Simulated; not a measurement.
Planning a GW calculation on LiMgN (Pnma).

Symmetry: Pnma, No. 62, orthorhombic system. Conventional cell: a = 7.159 Å, b = 3.507 Å, c = 5.014 Å, α = 90.00°, β = 90.00°, γ = 90.00°. Nearest to Li lie 4 N at 2.14 to 2.42 Å and 2 Li at 2.24 Å. Nearest to Mg lie 4 N at 2.09 to 2.17 Å. N has 4 Mg at 2.09 to 2.17 Å and 4 Li at 2.14 to 2.42 Å nearest. Farther neighbours and most contacts between anions are not listed.

```
Li Mg N
1.0
     7.15860    0.00000    0.00000
     0.00000    3.50691    0.00000
     0.00000    0.00000    5.01424
Li Mg N
4 4 4
Direct
  0.09480 0.25000 0.52810
  0.40520 0.75000 0.02810
  0.59480 0.25000 0.97190
  0.90520 0.75000 0.47190
  0.14420 0.25000 0.02030
  0.35580 0.75000 0.52030
  0.64420 0.25000 0.47970
  0.85580 0.75000 0.97970
  0.37920 0.25000 0.26900
  0.12080 0.75000 0.76900
  0.87920 0.25000 0.23100
  0.62080 0.75000 0.73100
```

The cell and positions come from the Crystallography Open Database and are kept as given unless a step says otherwise. PAW set soft_2, made with PBE.

Runs so far (start LDA, default PAW files, 2×4×4 mesh). Times are wall times on 1 × NVIDIA H100 80GB HBM3 (shared by 6 runs) with 3 threads of AMD EPYC 7R13 (Zen 3), shared host, good to a factor of about two.

```csv
bands summed,cutoff (eV),gap on the mesh (eV),time
149,54,3.070,18 s
356,108,3.346,21 s
```

Q: What should the next rung give, with 726 bands and screening to 180 eV, and where is the limit?

The error falls about as one over the bands when the cutoff rises with them. A line through the two highest rungs given predicts 3.447 eV; the run gave 3.547 eV, a miss of 0.099 eV, so the law fails here: the steps don't follow it yet. The two highest rungs put the limit near 3.739 eV, the pair below near 3.545 eV; neither can be trusted until a further rung is run.

Gaps are over the mesh's points; an edge off the mesh would be missed. Limits: not at the basis limit; coarse k mesh.

[Paths, hosts, dates, memory and timing lines, banners, echoed tables and standing remarks are left out of the program output.]

[Logs are printed without paths, hosts, clocks, repeated set-up lines and the standing remarks that a program may print on its own settings, such as how far it seeks lower states.]

[Runs of the session that timed out or met a known fault of the program may be left out.]

[Cells called generated may have been cut or substituted from an entry of the Crystallography Open Database or the Materials Project.]

[Hosts, paths, dates, database ids (printed as entryN), source tags and the programs' standing remarks are cut or masked in the printed files.]
